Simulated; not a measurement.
## The hydrogen on a lattice site H_S in MgS (Fm-3m) at charge +1

Wanted: the geometry of H_S at charge +1 in MgS (Fm-3m), and the states that it brings. We take a cell of 54 host atoms with 1 S taken out and 1 H put in.

Method: plane-wave PAW DFT, PBEsol; relaxation and single points of a defect supercell at fixed charge in a uniform background.

**1. Starting point**

The cell holds 54 atoms: 27 Mg, 26 S and 1 H. Its edges and angles: a = 10.992 Å, b = 10.992 Å, c = 10.992 Å, α = 60.0°, β = 60.0°, γ = 60.0°. It derives from MgS (space group Fm-3m). Nearest the centre at fractional (0.500, 0.500, 0.500): H28 at 0.00 Å, Mg51 at 2.59 Å, Mg47 at 2.59 Å, Mg35 at 2.59 Å, Mg45 at 2.59 Å, Mg29 at 2.59 Å, Mg33 at 2.59 Å, S26 at 3.66 Å. The cell carries charge +1.

Structure file:

```xyz
54
Lattice="0.0000 7.7729 7.7729 7.7729 0.0000 7.7729 7.7729 7.7729 0.0000" Properties=species:S:1:pos:R:3 pbc="T T T"
Mg    0.0000    0.0000    0.0000
S     2.5910    2.5910    2.5910
Mg    2.5910    2.5910    0.0000
S     5.1819    5.1819    2.5910
Mg    5.1819    5.1819    0.0000
S     7.7729    7.7729    2.5910
Mg    2.5910    0.0000    2.5910
S     5.1819    2.5910    5.1819
Mg    5.1819    2.5910    2.5910
S     7.7729    5.1819    5.1819
Mg    7.7729    5.1819    2.5910
S    10.3638    7.7729    5.1819
Mg    5.1819    0.0000    5.1819
S     7.7729    2.5910    7.7729
Mg    7.7729    2.5910    5.1819
S    10.3638    5.1819    7.7729
Mg   10.3638    5.1819    5.1819
S    12.9548    7.7729    7.7729
Mg    0.0000    2.5910    2.5910
S     2.5910    5.1819    5.1819
Mg    2.5910    5.1819    2.5910
S     5.1819    7.7729    5.1819
Mg    5.1819    7.7729    2.5910
S     7.7729   10.3638    5.1819
Mg    2.5910    2.5910    5.1819
S     5.1819    5.1819    7.7729
Mg    5.1819    5.1819    5.1819
H     7.7729    7.7729    7.7729
Mg    7.7729    7.7729    5.1819
S    10.3638   10.3638    7.7729
Mg    5.1819    2.5910    7.7729
S     7.7729    5.1819   10.3638
Mg    7.7729    5.1819    7.7729
S    10.3638    7.7729   10.3638
Mg   10.3638    7.7729    7.7729
S    12.9548   10.3638   10.3638
Mg    0.0000    5.1819    5.1819
S     2.5910    7.7729    7.7729
Mg    2.5910    7.7729    5.1819
S     5.1819   10.3638    7.7729
Mg    5.1819   10.3638    5.1819
S     7.7729   12.9548    7.7729
Mg    2.5910    5.1819    7.7729
S     5.1819    7.7729   10.3638
Mg    5.1819    7.7729    7.7729
S     7.7729   10.3638   10.3638
Mg    7.7729   10.3638    7.7729
S    10.3638   12.9548   10.3638
Mg    5.1819    5.1819   10.3638
S     7.7729    7.7729   12.9548
Mg    7.7729    7.7729   10.3638
S    10.3638   10.3638   12.9548
Mg   10.3638   10.3638   10.3638
S    12.9548   12.9548   12.9548
```

Known beforehand: the electronic dielectric constant, 5.53, and the static one, 14.81, from a response run on this crystal (DFPT, PBEsol) at that run's own cell.

The cell's shortest repeat is 11.0 Å.

**2. Relaxation, PBEsol**

Random displacements of about 0.05 Å break the site symmetry at the start, so that the relaxation can reach a distorted minimum if there is one. Forces are taken at one point at (¼, ¼, ¼). The cell holds 1 electron fewer than the neutral one, with a uniform background that keeps it neutral on the whole.

Input file qp1.relax/input.yaml:

```yaml
crystal:
  lattice:
    - [0.0, 2.59095128, 2.59095128]
    - [2.59095128, 0.0, 2.59095128]
    - [2.59095128, 2.59095128, 0.0]
  atoms:
    - { symbol: Mg, position: [0.0, 0.0, 0.0] }
    - { symbol: S, position: [0.5, 0.5, 0.5] }
  supercell: [3, 3, 3]
  defects: [{ substitution: { at: 27, symbol: H } }]
total_charge: 1
basis:
  ecutwfc: 420
  xc_grid: 2
hamiltonian:
  xc: pbesol
kpoints:
  mp_grid: { grid: [1, 1, 1], shift: [0.25, 0.25, 0.25] }
scf:
  occupations: { method: fixed }
  max_iter: 100
output:
  forces: true
  charged_corrections: { epsilon: 5.53, static_epsilon: 14.81 }
relax:
  f_tol: 0.02
  max_steps: 80
  random_displacement: { amplitude: 0.05, seed: 3835 }
checkpoint:
  write: "../qp1.relax.run"
  compress: false
  write_wavefunctions: true
  write_every: 100000
```

Launch:

```sh
$ dft run input.yaml --threads 4 --pin off --max-ram 7536MiB --backend cpu --events-out ev --progress --plain --runs-dir out
```

Numbers of over 12 decimals in the logs are rounded to 6 here.

The program printed:

```text
[... repeated set-up lines and file paths are left out, and long positions are rounded to six places ...]
Engine: dft, aarch64-unknown-linux-gnu
Pseudopotentials: kind: paw
Pseudopotential: Mg, paw, valence charge 10, recommended cutoff 420 eV (normal), Mg.paw
Pseudopotential: S, paw, valence charge 6, recommended cutoff 420 eV (normal), S.paw
Pseudopotential: H, paw, valence charge 1, recommended cutoff 420 eV (normal), H.paw
Functional definition: PBEsol
  exchange = pbesol_x
  correlation = pbesol_c
Crystal: 54 atoms, lattice volume = 939.229 Å³
Basis set: ecut = 420 eV, 18197 PW (Γ), exchange–correlation on 150×150×150 points (8 copies of the dense FFT grid, shifted against one another)
Bands: 267, of which v1, the nominal top of the filled ones, is band 213 counted from 1 (212 counted from 0)
Symmetry: 1 space group operations
k-points: 1
Non-local potential: Mg, projectors of the file, l = 0: 3, l = 1: 2, l = 2: 1
Non-local potential: S, projectors of the file, l = 0: 2, l = 1: 2, l = 2: 2
Non-local potential: H, projectors of the file, l = 0: 2, l = 1: 1
PAW form: soft (Blöchl's): semilocal exchange-correlation on the pseudo side does not see the compensation charge
PAW frozen core: Mg, regenerated for the run's functional, and the local potential with it (the file was generated under x = pbe(κ = 0.804, μ = 0.219515), c = pbe(β = 0.066725))
PAW frozen core: S, regenerated for the run's functional, and the local potential with it (the file was generated under x = pbe(κ = 0.804, μ = 0.219515), c = pbe(β = 0.066725))
PAW one-centre angular grid: Mg, 110 points (default); XC on 64 Gauss nodes
PAW one-centre angular grid: S, 110 points (default); XC on 64 Gauss nodes
PAW one-centre angular grid: H, 110 points (default); XC on 64 Gauss nodes
Initial density: superposition of atomic densities (neutral atoms scaled as one to the charged cell's electrons: chi_scale 0, normalization atom), corrected by the library's trained network
Initial wavefunctions: pseudopotential atomic-orbital guess
Functional: x = pbesol(κ = 0.804, μ = 0.123457), c = pbesol(β = 0.046)
SCF iter   1: F=—  HF=-74730.201313 eV  |F-HF|=—  |Δ(HF+E_count)|=         —  Δρ=5.03e-3  dr2=4.39e-1  ethr=1.77e-3  ⟨swp⟩=6.0  Hψ=913  notcnv=0  defer=48
preconditioner: auto → Resta (q_TF=auto, 2.391 Å⁻¹)  ε∞=3.9  [insulator: Δε(μ)=3.258 eV  Ē_g=10.396 eV  n_scr=228 (ndim 8)  ℏωp=17.6 eV  f_vac=0.000  ε∞_Penn≈3.9]
SCF iter   2: F=—  HF=-74730.085118 eV  |F-HF|=—  |Δ(HF+E_count)|=   1.16e-1  Δρ=2.46e-3  dr2=1.11e-1  ethr=1.03e-4  ⟨swp⟩=3.0  Hψ=329  notcnv=0  defer=52
SCF iter   3: F=—  HF=-74730.043164 eV  |F-HF|=—  |Δ(HF+E_count)|=   4.20e-2  Δρ=5.57e-4  dr2=5.63e-3  ethr=2.60e-5  ⟨swp⟩=4.0  Hψ=306  notcnv=0  defer=52
SCF iter   4: F=—  HF=-74730.041162 eV  |F-HF|=—  |Δ(HF+E_count)|=   2.00e-3  Δρ=1.44e-4  dr2=2.86e-4  ethr=1.32e-6  ⟨swp⟩=3.0  Hψ=366  notcnv=0  defer=52
iter 5 did not close the SCF: its close was put off for the readings that it lacked (scf_convergence_deferred on its scf_iter line)
SCF iter   5: F=-74730.041121 eV  HF=-74730.041123 eV  |F-HF|=2.02e-6  |Δ(HF+E_count)|=   3.93e-5  Δρ=2.68e-5  dr2=9.94e-6  ethr=6.72e-8  ⟨swp⟩=2.0  Hψ=327  notcnv=0  defer=52
SCF iter   6: F=-74730.041123 eV  HF=-74730.041123 eV  |F-HF|=2.97e-7  |Δ(HF+E_count)|=   8.04e-7  Δρ=7.28e-6  dr2=6.52e-7  ethr=2.33e-9  ⟨swp⟩=2.0  Hψ=856  notcnv=0
SCF 1 converged in 6 iterations: F = -74730.041123 eV  dr2 = 6.52e-7
  greatest PAW one-centre occupation: 1.000 electrons in one spin orbital (limit 2), on the Mg atom at site 38 (counted from 0), in its partial waves of l = 0
relax step   1: F+E_penalty+E_count = -74730.04112308 eV  Δ(F+E_penalty+E_count) = +0.000e0 eV  max|allowed force component| = 7.621e-1 eV/Å  Δτ_max = 0.0000 Å  (6 SCF iters, dr2 threshold 1.00e-5 eV, accepted)
[... the SCF cycles and remarks between the steps are left out from here to the last step ...]
relax step   2: F+E_penalty+E_count = -74730.53054932 eV  Δ(F+E_penalty+E_count) = -4.894e-1 eV  max|allowed force component| = 2.744e-1 eV/Å  Δτ_max = 0.1403 Å  (5 SCF iters, dr2 threshold 3.63e-5 eV, accepted)
relax step   3: F+E_penalty+E_count = -74730.61146795 eV  Δ(F+E_penalty+E_count) = -8.092e-2 eV  max|allowed force component| = 1.183e-1 eV/Å  Δτ_max = 0.0664 Å  (5 SCF iters, dr2 threshold 4.70e-6 eV, accepted)
relax step   4: F+E_penalty+E_count = -74730.63672332 eV  Δ(F+E_penalty+E_count) = -2.526e-2 eV  max|allowed force component| = 1.134e-2 eV/Å  Δτ_max = 0.0300 Å  (5 SCF iters, dr2 threshold 1.82e-6 eV, accepted)
iter 1 solved again at ethr=5.14e-11 eV; its pass at ethr=3.10e-3 eV (dr2=2.19e-7 eV) is discarded
SCF iter   1: F=—  HF=-74730.636603 eV  |F-HF|=—  |Δ(HF+E_count)|=         —  Δρ=4.08e-6  dr2=2.18e-7  ethr=5.14e-11  ⟨swp⟩=1.0  Hψ=645  notcnv=0  defer=48
SCF iter   2: F=—  HF=-74730.636723 eV  |F-HF|=—  |Δ(HF+E_count)|=   1.20e-4  Δρ=2.31e-6  dr2=6.17e-8  ethr=2.35e-11  ⟨swp⟩=2.0  Hψ=910  notcnv=0
SCF iter   3: F=-74730.636723 eV  HF=-74730.636723 eV  |F-HF|=8.59e-10  |Δ(HF+E_count)|=   1.54e-8  Δρ=7.19e-7  dr2=6.67e-9  ethr=1.45e-11  ⟨swp⟩=2.0  Hψ=703  notcnv=0
SCF 5 converged in 3 iterations: F = -74730.636723 eV  dr2 = 6.67e-9
relax step   5: F+E_penalty+E_count = -74730.63672339 eV  Δ(F+E_penalty+E_count) = -7.104e-8 eV  max|allowed force component| = 1.136e-2 eV/Å  Δτ_max = 0.0000 Å  (3 SCF iters, accepted)
NSCF: frozen V_eff on 1 k-points
the band table was solved once a step of the walk had ended and its energy, with any forces and stress, was formed, with the checks that follow a solve (1125 applications of the Hamiltonian). They found nothing against the state; [...]
SCF converged after 3 iterations
Free energy (F): -74730.636723 eV
Harris-Foulkes:  -74730.636723 eV  (|F-HF|=8.59e-10)
Internal energy: -74730.636723 eV  (E = F + TS)
E sigma→0 (E₀):  -74730.636723 eV
Fermi energy:    6.244540 eV
--- Per-component energies (eV) ---
  E_band       = -8954.817387
  E_kinetic    = 4898.727010
  E_local      = -45155.488135  (includes V_loc(G=0)·N_el)
  E_nonlocal   = 3324.401710
  E_hartree    = 16089.402435
  E_xc         = -3315.998900
  E_vxc        = -3332.341683  (∫ρ·V_xc dr)
  E_paw        = -22790.895037  (= ΣΔE_a)
  E_vpaw       = -868.920768  (= ΣTr[D̂ρ^β])
  E_aug_tail   = -0.001033  (compensation charges beyond the density's cutoff)
  E_ewald      = -27783.984736
  E_core_change = 3.199963  (= ΣΔE_core)
  E_smearing   = -0.000000  (= −TS)
  E_closure    = -0.000000  (closes the sum)
  E_deformation_potential = 13.449418  (in the stress; not in F)
  Σ components = -74730.636723   (vs F -74730.636723, Δ=0.00e0)
--- Forces (eV/Å), atoms counted from 1 ---
  atom   1  Mg     0.00790441     0.00222306    -0.00509998
  atom   2  S     -0.00277175    -0.00243565     0.00073766
  [... 25 atoms left out ...]
  atom  28  H      0.00384151    -0.00017078    -0.00040313
  atom  29  Mg    -0.00208998     0.00292085     0.00171332
  [... 3 atoms left out ...]
  atom  33  Mg    -0.01072968     0.00151584     0.00110546
  [... 1 atom left out ...]
  atom  35  Mg     0.00198926     0.00926277     0.00039122
  [... 4 atoms left out ...]
  atom  40  S     -0.00353581     0.00937529    -0.00027515
  [... 3 atoms left out ...]
  atom  44  S     -0.00360375     0.00158022     0.00663023
  atom  45  Mg     0.00804427    -0.00252605    -0.00209388
  atom  46  S     -0.00052950     0.00026745    -0.00240718
  atom  47  Mg     0.00121103    -0.00591090     0.00146394
  [... 3 atoms left out ...]
  atom  51  Mg    -0.00049018    -0.00559003    -0.01014866
  [... 3 atoms left out ...]
  max |Σ_I F_I| component: 5.88e-5 eV/Å
--- Charged-cell corrections in eV (Makov–Payne, q = +1.000 e, ε = 14.810) ---
  F (periodic)     = -74730.636723  (uncorrected; the corrections below are reported, never added to it)
  E_corr1          = +0.143378  (monopole, q²α_M/2εL)
  F Makov-Payne    = -74730.493345  (F + E_corr1; no measured alignment; for a localised charge, not one spread in a band: unchecked)
  no potential alignment in this run, which stands beside a crystal: run the host's input off dft write-host-input, and read the two finished runs by dft place-levels (neither reads a slab, a wire or a sheet, whose cell leaves a vacuum)
--- Band table (eV) ---
  k-point 0: bands = ["-68.1446", "-68.1391", "-68.1378", "-68.1363", [... 259 left out ...] "13.5786", "13.6638", "13.6646", "13.7431"]
--- Relaxed structure (5 steps of the walk, 5 accepted, 0 SCFs on fresh bases) ---
  F+E_penalty+E_count = -74730.63672339 eV   max|allowed force component| = 1.136e-2 eV/Å
  atoms:
    - { symbol: Mg, position: [-0.001231, -6.620885934041068e-5, 0.001536] }
    - { symbol: S, position: [0.166270, 0.165965, 0.167735] }
    [... 25 atoms left out ...]
    - { symbol: H, position: [0.505472, 0.497511, 0.499416] }
    - { symbol: Mg, position: [0.328365, 0.327879, 0.672614] }
    [... 3 atoms left out ...]
    - { symbol: Mg, position: [0.328389, 0.670924, 0.329842] }
    [... 1 atom left out ...]
    - { symbol: Mg, position: [0.328523, 0.670900, 0.672537] }
    [... 4 atoms left out ...]
    - { symbol: S, position: [0.829748, 0.169657, 0.501201] }
    [... 3 atoms left out ...]
    - { symbol: S, position: [0.829774, 0.499539, 0.171358] }
    - { symbol: Mg, position: [0.669864, 0.329557, 0.331193] }
    - { symbol: S, position: [0.829833, 0.499510, 0.501207] }
    - { symbol: Mg, position: [0.669793, 0.329696, 0.671029] }
    [... 3 atoms left out ...]
    - { symbol: Mg, position: [0.670147, 0.669449, 0.331336] }
    [... 3 atoms left out ...]
```

Run time: 39 s. Hardware: 4 threads of Arm Neoverse V2, shared host; peak memory 1.6 GiB; 2.5 min of CPU time.

Relaxation path:

| step | energy less that of the first step (eV) | largest force component (eV/Å) |
| --- | --- | --- |
| 1 | 0.0000 | 0.7621 |
| 2 | -0.4894 | 0.2744 |
| 3 | -0.5703 | 0.1183 |
| 4 | -0.5956 | 0.0113 |
| 5 | -0.5956 | 0.0114 |

The atoms that moved most (Å, from the sites as typed, ahead of the random displacement, the mean shift of all atoms taken out):

| atom | dx | dy | dz | length |
| --- | --- | --- | --- | --- |
| Mg29 | -0.003 | 0.000 | -0.075 | 0.075 |
| Mg33 | -0.001 | -0.073 | 0.000 | 0.073 |
| Mg35 | 0.072 | 0.000 | 0.001 | 0.072 |
| Mg51 | -0.001 | 0.004 | 0.054 | 0.055 |
| Mg45 | -0.053 | 0.000 | 0.001 | 0.053 |
| H28 | -0.031 | 0.030 | 0.029 | 0.052 |
| Mg47 | -0.001 | 0.050 | 0.002 | 0.050 |
| S10 | 0.001 | 0.032 | 0.031 | 0.045 |

The largest force component ends at 0.0114 eV/Å, within the tolerance of 0.02 eV/Å. The energy fell by 0.60 eV, counted from the randomly displaced start.

Neighbours of H28 at the end:

| atom | distance (Å) |
| --- | --- |
| Mg47 | 2.611 |
| Mg45 | 2.613 |
| Mg51 | 2.617 |
| Mg35 | 2.694 |
| Mg33 | 2.695 |
| Mg29 | 2.695 |
| S40 | 3.584 |
| S44 | 3.586 |
| S46 | 3.586 |
| S22 | 3.622 |
| S26 | 3.623 |
| S30 | 3.623 |
| S24 | 3.624 |
| S34 | 3.625 |
| S32 | 3.625 |

(Continued in part 2 of 2.)

[Logs are printed without paths, hosts, clocks, repeated set-up lines and the standing remarks that a program may print on its own settings, such as how far it seeks lower states.]

[Hosts, paths, dates, database ids (printed as entryN), source tags and the programs' standing remarks are cut or masked in the printed files.]

[A defect's name tells the site on which it was built; relaxed atoms can leave that site.]

[For some hosts the program warned that the k-mesh of the response run may be too coarse for force constants and the static dielectric constant; such warnings are not shown here.]
